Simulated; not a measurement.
# The AlP/InP superlattice along [001]: levels across the interface, part 3 of 3

How do the two sides of the AlP/InP superlattice along [001] line up? Spin–orbit coupling is left out of the bands throughout.

DFT, LDA, plane-wave PAW, scalar-relativistic; PAW set soft_1.

So far: Starting point; Relaxation; Layer-resolved bands, DOS and potential.

### 3. Layer-resolved bands, DOS and potential (continued)

The planar mean, electrostatic potential oscillates, so the rows of the table below give means over windows of 1 Å about each position, cut where the curve ends. Its maxima inside the range that stand out by 2 % of the span (Å: eV): 2.5: -0.257, 5.0: -0.210, 7.4: -0.235, 9.3: -2.34, 11.0: -2.40, 12.4: -2.39, 14.0: -2.39, 15.3: -2.36, 16.9: -2.36, 18.3: -2.36, 19.9: -2.30. Its minima: 1.2: -4.39, 3.7: -4.39, 6.3: -4.37, 8.6: -4.17, 10.2: -4.40, 11.7: -3.86, 13.1: -4.40, 14.6: -3.85, 16.1: -4.39, 17.5: -3.84, 19.1: -4.38, 20.6: -4.17.

From the valence-band maximum. Planar mean, electrostatic potential against z; means over each step:

| z (Å) | planar mean, electrostatic potential (eV) |
| --- | --- |
| 0 | -1.39 |
| 1 | -3.90 |
| 2 | -1.73 |
| 3 | -2.35 |
| 4 | -3.59 |
| 5 | -0.934 |
| 6 | -3.81 |
| 7 | -1.97 |
| 8 | -2.19 |
| 9 | -3.37 |
| 10 | -3.78 |
| 11 | -3.00 |
| 12 | -3.18 |
| 13 | -3.84 |
| 14 | -2.99 |
| 15 | -3.13 |
| 16 | -3.90 |
| 17 | -2.99 |
| 18 | -3.09 |
| 19 | -3.92 |
| 20 | -3.05 |
| 21 | -3.13 |

The intensity has structure finer than the step of the table below, so its rows give means over 1 eV, whole bins alone (the curve runs from -16.0 to 1.46 eV). Peaks (eV: height): Al K-beta -9.8: 70.5, -2.0: 99.9; Al K-beta, E along x -9.8: 76.8, -2.1: 104; Al K-beta, E along y -9.8: 76.8, -2.1: 104; Al K-beta, E along z -9.8: 57.8, -1.9: 93.0; Al L2,3 -10.1: 26.5, -5.3: 99.2.

Shapes are the site's partial DOS without matrix elements, which overweights lines from ligand s bands. The intensity by emission energy less the core level's binding energy, zero at the valence-band maximum; means over each step; 7 of 10 lines; values in % of the unpolarised maximum:

| emission energy less the core level's binding energy (eV) | Al K-beta | Al K-beta, E along x | Al K-beta, E along y | Al K-beta, E along z | Al L2,3 | P K-beta | P K-beta, E along x |
| --- | --- | --- | --- | --- | --- | --- | --- |
| -15 | 1.05 | 1.11 | 1.11 | 0.907 | 0.206 | 0.851 | 0.842 |
| -14 | 1.85 | 1.98 | 1.98 | 1.59 | 0.450 | 2.11 | 2.10 |
| -13 | 2.55 | 2.72 | 2.72 | 2.21 | 0.645 | 0.992 | 0.999 |
| -12 | 6.87 | 7.32 | 7.32 | 5.96 | 4.26 | 0.919 | 0.928 |
| -11 | 28.1 | 30.0 | 30.0 | 24.2 | 20.0 | 1.82 | 1.84 |
| -10 | 62.6 | 67.8 | 67.8 | 52.0 | 22.9 | 2.76 | 2.77 |
| -9 | 29.5 | 30.9 | 30.9 | 26.9 | 4.39 | 2.13 | 2.15 |
| -8 | 6.44 | 6.72 | 6.72 | 5.86 | 0.956 | 2.36 | 2.42 |
| -7 | 4.66 | 4.85 | 4.85 | 4.28 | 1.30 | 4.94 | 5.12 |
| -6 | 13.9 | 14.4 | 14.4 | 12.9 | 22.9 | 24.7 | 25.8 |
| -5 | 27.3 | 27.1 | 27.1 | 27.7 | 67.8 | 42.7 | 44.1 |
| -4 | 36.1 | 36.4 | 36.4 | 35.6 | 17.1 | 34.9 | 35.6 |
| -3 | 84.5 | 88.6 | 88.6 | 76.4 | 14.5 | 67.8 | 69.6 |
| -2 | 94.9 | 98.6 | 98.6 | 87.5 | 9.91 | 95.7 | 95.6 |
| -1 | 50.3 | 49.6 | 49.6 | 51.6 | 3.48 | 79.6 | 75.3 |
| 0 | 10.1 | 9.96 | 9.96 | 10.4 | 0.413 | 24.9 | 23.3 |

Recipe: projected DOS times atomic cross section and asymmetry factor (linear light, 10° from the polarisation), occupied states only, Fermi edge at 300 K, a Lorentzian width of 0.1 eV growing by 0.03 eV per eV of binding energy, and a resolution of 0.2 eV. Curves are cut 10 eV under the photon energy, above any shell that the free atom's threshold puts out of reach, or at the lower edge of the window: 11.2 eV at 21.2 eV, 16.1 eV at 40.8 eV, 16.1 eV at 1486.7 eV, 16.1 eV at 2150 eV and 16.1 eV at 5414.7 eV. Matrix elements of the solid and inelastic losses aren't modelled, nor non-dipole terms, which matter above 3 keV.

Share of each shell in the spectrum's area (%), by photon energy:

| shell | 21.2 eV | 40.8 eV | 1486.7 eV | 2150 eV | 5414.7 eV |
| --- | --- | --- | --- | --- | --- |
| Al 3s | 3.5 | 1.1 | 1.1 | 1.3 | 2.1 |
| P 3s | 5.2 | 5.0 | 7.3 | 8.9 | 16.1 |
| P 3p | 74.2 | 4.9 | 3.1 | 2.5 | 1.5 |
| In 5s | 0.0 | 0.3 | 1.9 | 2.7 | 8.5 |
| In 5p | 16.2 | 0.5 | 1.3 | 1.8 | 3.7 |
| In 4d | 0.0 | 87.2 | 85.2 | 82.8 | 68.0 |

Cross sections used, in Mb an electron:

| shell | 21.2 eV | 40.8 eV | 1486.7 eV | 2150 eV | 5414.7 eV |
| --- | --- | --- | --- | --- | --- |
| Al 3s | 0.15 | 0.15 | 3.5e-4 | 1.4e-4 | 1.3e-5 |
| P 3s | 0.075 | 0.21 | 7.5e-4 | 3.2e-4 | 3.1e-5 |
| P 3p | 0.40 | 0.15 | 1.6e-4 | 4.9e-5 | 2.0e-6 |
| In 5s | 0.0079 | 0.041 | 5.0e-4 | 2.6e-4 | 4.3e-5 |
| In 5p | 0.37 | 0.050 | 2.4e-4 | 1.2e-4 | 1.4e-5 |
| In 4d | - | 2.9 | 0.0031 | 0.0011 | 5.7e-5 |

Regions along c: AlP middle from 2.5 to 6.4 Å, InP middle from 13.2 to 17.3 Å.

States with weight above 0.08 nearest the zero at M of the zone, within the window kept, -5.9 to 4.4 eV (levels that the program groups as degenerate share a row):

| E (eV) | weight, total | weight, AlP middle | weight, InP middle |
| --- | --- | --- | --- |
| -2.67 | 1.00 | 0.20 | 0.60 |
| -2.21 | 1.00 | 0.18 | 0.11 |
| -2.20 | 1.00 | 0.29 | 0.14 |
| -2.20 | 2.00 | 0.52 | 0.20 |
| 1.53 | 1.00 | 0.18 | 0.10 |
| 1.53 | 1.00 | 0.26 | 0.19 |
| 2.24 | 2.00 | 0.26 | 0.44 |
| 2.66 | 1.00 | 0.07 | 0.08 |
| 2.67 | 1.00 | 0.29 | 0.41 |
| 2.68 | 1.00 | 0.16 | 0.23 |

States with weight above 0.08 nearest the zero at Γ of the zone, within the window kept, -5.9 to 4.4 eV (levels that the program groups as degenerate share a row):

| E (eV) | weight, total | weight, AlP middle | weight, InP middle |
| --- | --- | --- | --- |
| -1.53 | 2.00 | 0.32 | 0.26 |
| -1.46 | 1.00 | 0.10 | 0.15 |
| -1.36 | 1.00 | 0.32 | 0.17 |
| -0.82 | 2.00 | 0.67 | 0.24 |
| -0.60 | 2.00 | 0.14 | 0.35 |
| -0.02 | 1.00 | 0.15 | 0.21 |
| 0.00 | 2.00 | 0.10 | 0.64 |
| 0.96 | 1.00 | 0.39 | 0.02 |
| 1.25 | 1.00 | 0.53 | 0.01 |
| 1.39 | 1.00 | 0.13 | 0.25 |

The largest force component on a free atom is 0.001 eV/Å, so the atoms are at rest for these settings too.

### 4. An end member: AlP

System of this step: AlP. It takes space group I-4m2 (No. 119, tetragonal). Conventional cell: a = 4.072 Å, b = 4.072 Å, c = 5.113 Å, α = 90.00°, β = 90.00°, γ = 90.00°. Al has 4 P at 2.40 Å nearest. P has 4 Al at 2.40 Å nearest. Farther neighbours are not listed.

The pure end member fixes one end of the scale.

Contents of input.yaml:

```yaml
crystal:
  lattice:
    - [4.0718743995, 0.0, 0.0]
    - [0.0, 4.0718743995, 0.0]
    - [0.0, 0.0, 5.11275]
  atoms:
    - { symbol: Al, position: [0.0, 0.0, 0.0] }
    - { symbol: P, position: [0.5, 0.0, 0.25] }
    - { symbol: Al, position: [0.5, 0.5, 0.5] }
    - { symbol: P, position: [0.0, 0.5, 0.75] }
kpoints:
  mp_grid: { grid: [8, 8, 6] }
scf:
  occupations: { method: fermi_dirac, width: 0.02 }
  n_extra_bands: 8
hamiltonian:
  xc: lda
  pseudopotentials: { kind: paw, paw: { folder: soft_1 }, xc_functional: pbe }
output:
  forces: true
  stress: true
  write_potential: true
  volumetric_format: []
  dos:
    projected: true
    de: 0.05
    e_range: [-30, 12]
    nscf_kmesh: { grid: [12, 12, 10] }
```

The run is started by

```bash
$ dft run input.yaml --threads 4 --pin off --max-ram 11264MiB --backend cpu --events-out ev --progress --plain --runs-dir out
```

Numbers of over 12 decimals in the logs are rounded to 6 here.

What it wrote:

```text
[...]
Crystal: 4 atoms, lattice volume = 84.770 Å³
Basis set: ecut = 420 eV, 1657 PW (Γ)
Bands: 16, of which v1, the nominal top of the filled ones, is band 8 counted from 1 (7 counted from 0)
Symmetry: 16 space group operations
[...]
k-points: 60 of 384 (time reversal used)
[...]
SCF iter   1: F=—  HF=-2480.573653 eV  |F-HF|=—  |Δ(HF+E_count)|=         —  Δρ=4.22e-2  dr2=2.04e0  ethr=3.10e-3  ⟨swp⟩=7.3  Hψ=7117  notcnv=0
[...]
SCF iter   6: F=-2479.876347 eV  HF=-2479.876347 eV  |F-HF|=5.49e-8  |Δ(HF+E_count)|=   1.99e-7  Δρ=9.03e-6  dr2=8.25e-8  ethr=6.25e-10  ⟨swp⟩=17.4  Hψ=8342  notcnv=0
SCF 1 converged in 6 iterations: F = -2479.876347 eV  dr2 = 8.25e-8
[...]
SCF converged after 6 iterations
Free energy (F): -2479.876347 eV
[...]
Internal energy: -2479.876347 eV  (E = F + TS)
E sigma→0 (E₀):  -2479.876347 eV
Fermi energy:    5.244531 eV
[...]
--- Stress (GPa, compression-positive) ---
       -6.930713       0.000000       0.000000
        0.000000      -6.930713      -0.000000
        0.000000      -0.000000      -0.785939
  P = ⅓ Tr σ = -4.8825 GPa (-48.825 kbar)
--- Band table (eV; the first three rows and the last of 60) ---
  k-point 0: bands = [... 4 lower, 1.9631, 4.3473, 4.3473, 4.8025, 5.6868, 6.1158, 7.1576, 8.8592, ... 4 higher]
  k-point 1: bands = [... 4 lower, 2.0725, 4.0882, 4.0882, 4.1118, 5.7945, 6.4720, 7.8648, 8.4786, ... 4 higher]
  k-point 2: bands = [... 4 lower, 2.3925, 2.9640, 3.5098, 3.5098, 6.1687, 7.4055, 7.6102, 8.8685, ... 4 higher]
  k-point 59: bands = [... 4 lower, 1.4037, 1.4037, 1.7511, 1.7511, 9.5006, 9.5006, 10.8530, 10.8530, ... 4 higher]
```

Run time: 3.9 s. Hardware: 4 threads of Intel Xeon Platinum 8488C (Sapphire Rapids), shared host; peak memory 0.5 GiB.

Numbers from this step:

| Item | Value |
| --- | --- |
| free energy | -2479.8763 eV |
| Fermi energy | 5.245 eV |
| symmetry operations | 16 |
| pressure | -4.882 GPa |
| gap on the k-mesh | 0.8843 eV |
| share of occupied states in no projected shell | 0.007 of the occupied states in the window |

From the valence-band maximum. Planar mean, electrostatic potential against z:

| z (Å) | planar mean, electrostatic potential (eV) |
| --- | --- |
| 0.00 | -0.112 |
| 0.14 | -0.324 |
| 0.28 | -0.820 |
| 0.43 | -1.42 |
| 0.57 | -2.13 |
| 0.71 | -2.89 |
| 0.85 | -3.47 |
| 0.99 | -3.88 |
| 1.14 | -4.17 |
| 1.28 | -4.27 |
| 1.42 | -4.17 |
| 1.56 | -3.88 |
| 1.70 | -3.47 |
| 1.85 | -2.89 |
| 1.99 | -2.13 |
| 2.13 | -1.42 |
| 2.27 | -0.820 |
| 2.41 | -0.324 |
| 2.56 | -0.112 |
| 2.70 | -0.324 |
| 2.84 | -0.820 |
| 2.98 | -1.42 |
| 3.12 | -2.13 |
| 3.27 | -2.89 |
| 3.41 | -3.47 |
| 3.55 | -3.88 |
| 3.69 | -4.17 |
| 3.83 | -4.27 |
| 3.98 | -4.17 |
| 4.12 | -3.88 |
| 4.26 | -3.47 |
| 4.40 | -2.89 |
| 4.54 | -2.13 |
| 4.69 | -1.42 |
| 4.83 | -0.820 |
| 4.97 | -0.324 |

Recipe: projected DOS times atomic cross section and asymmetry factor (unpolarised light, 45° from the beam), occupied states only, Fermi edge at 300 K, a Lorentzian width of 0.2 eV growing by 0.03 eV per eV of binding energy, and a resolution of 0.6 eV. Curves are cut 10 eV under the photon energy, above any shell that the free atom's threshold puts out of reach, or at the lower edge of the window: 11.2 eV at 21.2 eV, 13.1 eV at 150 eV, 13.1 eV at 1486.7 eV and 13.1 eV at 8047.8 eV. Matrix elements of the solid and inelastic losses aren't modelled, nor non-dipole terms, which matter above 3 keV.

How the area divides among the shells (%):

| shell | 21.2 eV | 150 eV | 1486.7 eV | 8047.8 eV |
| --- | --- | --- | --- | --- |
| Al 3s | 6.2 | 6.9 | 14.2 | 17.9 |
| Al 3p | 8.0 | 9.6 | 3.8 | 1.1 |
| P 3s | 4.8 | 20.7 | 47.6 | 69.3 |
| P 3p | 81.0 | 62.7 | 34.4 | 11.7 |

### 5. An end member: InP

System of this step: InP. Symmetry: I-4m2, No. 119, tetragonal system. Conventional cell: a = 4.072 Å, b = 4.072 Å, c = 5.974 Å, α = 90.00°, β = 90.00°, γ = 90.00°. In has 4 P at 2.52 Å nearest. Nearest to P lie 4 In at 2.52 Å. Farther neighbours are not listed.

The pure end member fixes one end of the scale.

input.yaml, the sections that differ from step 4:

```yaml
crystal:
  lattice:
    - [4.0718743995, 0.0, 0.0]
    - [0.0, 4.0718743995, 0.0]
    - [0.0, 0.0, 5.97375]
  atoms:
    - { symbol: In, position: [0.0, 0.0, 0.0] }
    - { symbol: P, position: [0.5, 0.0, 0.25] }
    - { symbol: In, position: [0.5, 0.5, 0.5] }
    - { symbol: P, position: [0.0, 0.5, 0.75] }
output:
  forces: true
  stress: true
  write_potential: true
  volumetric_format: []
  dos:
    projected: true
    de: 0.05
    e_range: [-30, 12]
    nscf_kmesh: { grid: [12, 12, 8] }
# kpoints, scf, hamiltonian: as in step 4
```

What it wrote:

```text
[...]
Crystal: 4 atoms, lattice volume = 99.046 Å³
Basis set: ecut = 420 eV, 1923 PW (Γ)
Bands: 26, of which v1, the nominal top of the filled ones, is band 18 counted from 1 (17 counted from 0)
Symmetry: 16 space group operations
[...]
k-points: 60 of 384 (time reversal used)
[...]
SCF iter   1: F=—  HF=-12367.710876 eV  |F-HF|=—  |Δ(HF+E_count)|=         —  Δρ=3.30e-2  dr2=1.59e0  ethr=3.10e-3  ⟨swp⟩=8.1  Hψ=9049  notcnv=0
[...]
SCF iter   7: F=-12367.194492 eV  HF=-12367.194492 eV  |F-HF|=6.88e-9  |Δ(HF+E_count)|=   1.92e-7  Δρ=3.52e-6  dr2=1.08e-8  ethr=2.78e-10  ⟨swp⟩=17.4  Hψ=12731  notcnv=0
SCF 1 converged in 7 iterations: F = -12367.194492 eV  dr2 = 1.08e-8
[...]
SCF converged after 7 iterations
Free energy (F): -12367.194492 eV
[...]
Internal energy: -12367.194492 eV  (E = F + TS)
E sigma→0 (E₀):  -12367.194492 eV
Entropy (-TS):   -0.000000 eV (-0.000 meV/atom)
Fermi energy:    7.303026 eV
[...]
--- Stress (GPa, compression-positive) ---
        0.456743       0.000000       0.000000
        0.000000       0.456743      -0.000000
        0.000000      -0.000000      -1.305729
  P = ⅓ Tr σ = -0.1307 GPa (-1.307 kbar)
--- Band table (eV; the first three rows and the last of 60) ---
  k-point 0: bands = [... 14 lower, 4.7154, 6.8556, 7.0451, 7.0451, 7.5439, 8.6993, 9.3213, 10.9293, ... 4 higher]
  k-point 1: bands = [... 14 lower, 4.8222, 5.8873, 6.7834, 6.7834, 8.4813, 8.7721, 9.4620, 10.6726, ... 4 higher]
  k-point 2: bands = [... 14 lower, 5.1333, 5.1333, 6.2148, 6.2148, 9.0133, 9.5211, 9.8004, 10.0419, ... 4 higher]
  k-point 59: bands = [... 14 lower, 3.9111, 3.9111, 3.9395, 3.9395, 11.0120, 11.0120, 11.1104, 11.1104, ... 4 higher]
```

Wall time 6.1 s (4 threads); peak memory 0.54 GiB.

This step gave:

- free energy: -12367.1945 eV
- Fermi energy: 7.303 eV
- pressure: -0.1307 GPa
- gap on the k-mesh: 0.4988 eV
- share of occupied states in no projected shell: 0.0025 of the occupied states in the window

The DOS has structure finer than the step of the table below, so its rows give means over 1 eV, whole bins alone (the curve runs from -16.0 to 5.14 eV). Peaks (eV: height): total -14.2: 71.2; P 3p -5.8: 2.95, -2.0: 2.39, 2.5: 0.999, 4.2: 1.08; In 5p -9.4: 0.894, -3.3: 0.966, 2.5: 1.25, 4.2: 2.20; P 3s -14.5: 1.03, -9.4: 2.02, 2.4: 0.555; In 5s -9.9: 0.371, -5.8: 2.74, 2.5: 0.939.

The DOS by E, zero at the valence-band maximum; means over each step; values in states/eV/cell:

| E (eV) | total | P 3p | In 5p | P 3s | In 5s | In 4d |
| --- | --- | --- | --- | --- | --- | --- |
| -15 | 0.628 | 6.7e-4 | 0.00666 | 0.0333 | 6.6e-4 | 0.587 |
| -14 | 19.4 | 0.128 | 0.0343 | 0.153 | 0.00864 | 19.0 |
| -13 | 0 | 0 | 0 | 0 | 0 | 0 |
| -12 | 0.0510 | 6.4e-4 | 0.00373 | 0.0264 | 0.0195 | 4.2e-4 |
| -11 | 0.785 | 0.0253 | 0.150 | 0.383 | 0.199 | 0.0235 |
| -10 | 2.19 | 0.0590 | 0.520 | 1.19 | 0.287 | 0.118 |
| -9 | 0.979 | 0.00971 | 0.264 | 0.603 | 0.0372 | 0.0621 |
| -8 | 0 | 0 | 0 | 0 | 0 | 0 |
| -7 | 0 | 0 | 0 | 0 | 0 | 0 |
| -6 | 1.82 | 0.841 | 0.139 | 0.0633 | 0.761 | 0.00817 |
| -5 | 1.27 | 0.582 | 0.118 | 0.127 | 0.422 | 0.0131 |
| -4 | 0.583 | 0.285 | 0.0712 | 0.0797 | 0.136 | 0.00832 |
| -3 | 2.59 | 1.57 | 0.788 | 0.0717 | 0.122 | 0.0225 |
| -2 | 3.33 | 2.28 | 0.847 | 0.0542 | 0.0897 | 0.0344 |
| -1 | 2.19 | 1.68 | 0.421 | 0.0175 | 0.0283 | 0.0314 |
| 0 | 0.216 | 0.184 | 0.0245 | 7.3e-4 | 0.00110 | 0.00412 |
| 1 | 0.0469 | 0.00901 | 0.00793 | 0.0125 | 0.0158 | 1.6e-4 |
| 2 | 2.00 | 0.405 | 0.631 | 0.343 | 0.458 | 0.00697 |
| 3 | 2.67 | 0.717 | 0.761 | 0.297 | 0.572 | 0.00830 |
| 4 | 3.02 | 0.738 | 1.37 | 0.120 | 0.306 | 0.00758 |

From the valence-band maximum. Planar mean, electrostatic potential against z:

| z (Å) | planar mean, electrostatic potential (eV) |
| --- | --- |
| 0.00 | -4.60 |
| 0.15 | -4.47 |
| 0.45 | -3.54 |
| 0.60 | -2.89 |
| 0.75 | -2.43 |
| 1.05 | -2.91 |
| 1.19 | -3.49 |
| 1.34 | -3.87 |
| 1.64 | -3.87 |
| 1.79 | -3.49 |
| 1.94 | -2.91 |
| 2.24 | -2.43 |
| 2.39 | -2.89 |
| 2.54 | -3.54 |
| 2.84 | -4.47 |
| 2.99 | -4.60 |
| 3.29 | -4.10 |
| 3.43 | -3.54 |
| 3.58 | -2.89 |
| 3.88 | -2.45 |
| 4.03 | -2.91 |
| 4.18 | -3.49 |
| 4.48 | -4.00 |
| 4.63 | -3.87 |
| 4.78 | -3.49 |
| 5.08 | -2.45 |
| 5.23 | -2.43 |
| 5.38 | -2.89 |
| 5.68 | -4.10 |
| 5.82 | -4.47 |

Recipe: projected DOS times atomic cross section and asymmetry factor (linear light, 30° from the polarisation), occupied states only, Fermi edge at 300 K, a Lorentzian width of 0.05 eV growing by 0.03 eV per eV of binding energy, and a resolution of 0.35 eV. Curves are cut 10 eV under the photon energy, above any shell that the free atom's threshold puts out of reach, or at the lower edge of the window: 11.2 eV at 21.2 eV, 16 eV at 40.8 eV, 16 eV at 60 eV, 16 eV at 1486.7 eV and 16 eV at 8047.8 eV. Matrix elements of the solid and inelastic losses aren't modelled, nor non-dipole terms, which matter above 3 keV.

How the area divides among the shells (%):

| shell | 21.2 eV | 40.8 eV | 60 eV | 1486.7 eV | 8047.8 eV |
| --- | --- | --- | --- | --- | --- |
| In 5s | 0.1 | 0.3 | 0.2 | 1.9 | 15.3 |
| In 5p | 29.1 | 0.5 | 0.1 | 1.4 | 5.2 |
| In 4d | 0.0 | 94.7 | 96.0 | 91.2 | 67.5 |
| P 3s | 4.6 | 2.2 | 1.2 | 3.8 | 11.3 |
| P 3p | 66.1 | 2.3 | 2.5 | 1.6 | 0.8 |

Cross sections used, in Mb an electron:

| shell | 21.2 eV | 40.8 eV | 60 eV | 1486.7 eV | 8047.8 eV |
| --- | --- | --- | --- | --- | --- |
| In 5s | 0.0079 | 0.041 | 0.042 | 5.0e-4 | 1.9e-5 |
| In 5p | 0.37 | 0.050 | 0.018 | 2.4e-4 | 4.9e-6 |
| In 4d | - | 2.9 | 3.0 | 0.0031 | 1.4e-5 |
| P 3s | 0.075 | 0.21 | 0.18 | 7.5e-4 | 1.1e-5 |
| P 3p | 0.40 | 0.15 | 0.17 | 1.6e-4 | 4.8e-7 |

### 6. Results

No offset is given: the bulk runs kept a spacing along [001] that differs by 1.3 % from that of the relaxed layers, so they aren't the layers' strain state. A full set of core levels wasn't obtained in this session. At 21.2 eV the valence spectrum has its highest listed peaks within 10.8 eV at 1.4 eV (P 3p), 1.9 eV (P 3p) and 5.4 eV (P 3p). At 1486.7 eV the valence spectrum has its highest listed peaks within 13 eV at 2.0 eV (P 3p), 5.5 eV (mixed, In 5s leading) and 9.7 eV (P 3s), and the deeper In 4d line at 14.0 eV is higher still (without the spin–orbit splitting that a measurement shows). The shell named is the one with most of the intensity, cross sections included, not always the one with most states there. In the main run, from 1486.7 eV towards hard X-rays the P 3s share grows by 9 points, as its cross section falls more slowly with photon energy than those of the shells it gains on. Semilocal functionals put filled localised shells such as In 4d too near the top of the filled states. Spin–orbit coupling is left out, which matters for the heavy atoms here.

[Logs are printed without paths, hosts, clocks, repeated set-up lines and the standing remarks that a program may print on its own settings, such as how far it seeks lower states.]

[Hosts, paths, dates, database ids (printed as entryN), source tags and the programs' standing remarks are cut or masked in the printed files.]

[Maps of the electrostatic potential energy from the program leave out the sawtooth potential of an applied field or a dipole correction, so their vacuum need not be flat; work functions include it.]
